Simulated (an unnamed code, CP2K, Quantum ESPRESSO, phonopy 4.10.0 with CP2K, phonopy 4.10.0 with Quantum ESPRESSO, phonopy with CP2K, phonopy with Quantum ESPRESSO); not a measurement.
# ZnS (F-43m): what a setting does to phonons from forces

Wanted: convergence of finite-displacement phonons of ZnS (F-43m).

Program: Quantum ESPRESSO 7.5. Level of theory: DFT PBE, scalar-relativistic, plane waves, JTH PAW pseudopotentials (first level). Results are calculated unless marked as measured.

The database entry behind the starting cell differs from later determinations by our own check (about 0.1 % short), so it need not match the best structure at ambient conditions.

## Step 1: Set-up

It takes space group F-43m (No. 216, cubic). Conventional cell: a = 5.404 Å, b = 5.404 Å, c = 5.404 Å, α = 90.00°, β = 90.00°, γ = 90.00°. Zn has 4 S at 2.34 Å nearest. S has 4 Zn at 2.34 Å nearest. Farther neighbours and most contacts between anions are not listed.

As a file:

```cif
data_structure
_symmetry_space_group_name_H-M 'F-43m'
_symmetry_Int_Tables_number 216
_cell_length_a 5.4040
_cell_length_b 5.4040
_cell_length_c 5.4040
_cell_angle_alpha 90.000
_cell_angle_beta 90.000
_cell_angle_gamma 90.000
_cell_volume 157.81
loop_
_atom_site_label
_atom_site_type_symbol
_atom_site_symmetry_multiplicity
_atom_site_Wyckoff_symbol
_atom_site_fract_x
_atom_site_fract_y
_atom_site_fract_z
_atom_site_occupancy
Zn1 Zn 4 d 0.25000 0.25000 0.75000 1
S1 S 4 a 0.00000 0.00000 0.00000 1
```

## Step 2: A probe with smearing

A cheap run with smearing and empty bands tells whether the crystal has a gap, which sets the smearing width and the k meshes later on.

This step: DFT PBE, scalar-relativistic, plane waves, PAW; PAW set soft_1 (unnamed code).

input.yaml

```yaml
crystal:
  lattice:
    - [-2.702, 0.0, 2.702]
    - [0.0, 2.702, 2.702]
    - [-2.702, 2.702, 0.0]
  atoms:
    - { symbol: Zn, position: [0.25, 0.25, 0.25] }
    - { symbol: S, position: [0.0, 0.0, 0.0] }
kpoints:
  mp_grid: { grid: [6, 6, 6] }
hamiltonian:
  xc: pbe
  pseudopotentials: { kind: paw, paw: { folder: soft_1 } }
scf:
  occupations: { method: gaussian, width: 0.1 }
output:
  forces: true
  stress: true
  eigenvalues: true
```

Run with:

```
> dft run input.yaml --threads 4 --pin off --max-ram 9216MiB --backend cpu --events-out ev --progress --plain --runs-dir out
```

The runs that follow: the level's own cell, Quantum ESPRESSO PBE; forces on displaced atoms, Quantum ESPRESSO PBE (own cell); from forces to phonons, Quantum ESPRESSO PBE (own cell); forces on displaced atoms, cutoff 900 Ry; force constants by phonopy, cutoff 900 Ry; the two compared: Quantum ESPRESSO PBE JTH PAW 50 (own cell) and CP2K PBE DZVP-MOLOPT-SR-GTH 900; displaced cells, cutoff 150 Ry; from forces to phonons, cutoff 150 Ry; the two compared: Quantum ESPRESSO PBE JTH PAW 50 (own cell) and CP2K PBE DZVP-MOLOPT-SR-GTH 150; forces on displaced atoms, cutoff 250 Ry; from forces to phonons, cutoff 250 Ry; side by side: Quantum ESPRESSO PBE JTH PAW 50 (own cell) and CP2K PBE DZVP-MOLOPT-SR-GTH 250; displaced cells, cutoff 400 Ry; from forces to phonons, cutoff 400 Ry; the two compared: Quantum ESPRESSO PBE JTH PAW 50 (own cell) and CP2K PBE DZVP-MOLOPT-SR-GTH 400; forces on displaced atoms, cutoff 600 Ry; from forces to phonons, cutoff 600 Ry; side by side: Quantum ESPRESSO PBE JTH PAW 50 (own cell) and CP2K PBE DZVP-MOLOPT-SR-GTH 600; all levels side by side. Settings of the main run: X PBE, P JTH PAW, cutoff 50 Ry, smearing width 0.002 Ry, 8×8×8 k-mesh, own relaxed cell on, 1×1×1 supercell, displacement 0.02 Å, n displaced cells 2.

**Question.** What will these runs give for the highest optical zone-centre mode (first level)?

2 atoms give 6 modes, of which three are translations at zero and 3 are optical. In the optical mode the centre of mass rests, so S takes the share M(Zn)/(M(S) + M(Zn)) = 67 % of the kinetic energy. No other member holds the modes within 3 cm⁻¹ of CP2K PBE DZVP-MOLOPT-SR-GTH 900; the nearest moves one by 3.3 cm⁻¹, so the series doesn't show convergence.

```
highest and lowest optical mode, Quantum ESPRESSO PBE JTH PAW 50 (own cell) : 260 and 260 cm⁻¹
highest and lowest optical mode, CP2K PBE DZVP-MOLOPT-SR-GTH 900            : 267 and 267 cm⁻¹
highest and lowest optical mode, CP2K PBE DZVP-MOLOPT-SR-GTH 150            : -1096 and -1096 cm⁻¹
highest and lowest optical mode, CP2K PBE DZVP-MOLOPT-SR-GTH 250            : -112 and -112 cm⁻¹
highest and lowest optical mode, CP2K PBE DZVP-MOLOPT-SR-GTH 600            : 270 and 270 cm⁻¹
highest optical zone-centre mode (no LO-TO term) (first level)              : 259.5 cm⁻¹
```

Against the plane-wave reference CP2K PBE DZVP-MOLOPT-SR-GTH 900 misses by 2.8 % of its highest frequency (root mean square), an offset that the series doesn't resolve (program, basis, potentials). With Quantum ESPRESSO PBE the optical modes of ZnS at the zone centre lie at 259 cm⁻¹, so it is stable at Γ. Without the LO-TO term the highest polar mode is the transverse one. Only CP2K PBE DZVP-MOLOPT-SR-GTH 150 and CP2K PBE DZVP-MOLOPT-SR-GTH 250 have imaginary modes at the zone centre. All members share one cell. These are harmonic frequencies at zero temperature: anharmonic shifts and linewidths and thermal expansion are left out.

Measured cost of this study's runs, whether or not they are used above (PBE, ZnS, 2 atoms), all on 4 threads of Arm Neoverse V1, shared host:

| program | run | k-mesh | cutoff | basis | supercell | runs | wall time |
| --- | --- | --- | --- | --- | --- | --- | --- |
| unnamed code | SCF | 6×6×6 | 420 eV | – | – | 1 | 1.8 s |

[Host names and launcher messages were left out of these logs when they were recorded.]

[Logs are printed without paths, hosts, clocks, repeated set-up lines and the standing remarks that a program may print on its own settings, such as how far it seeks lower states.]

[Hosts, paths, dates, database ids (printed as entryN), source tags and the programs' standing remarks are cut or masked in the printed files.]
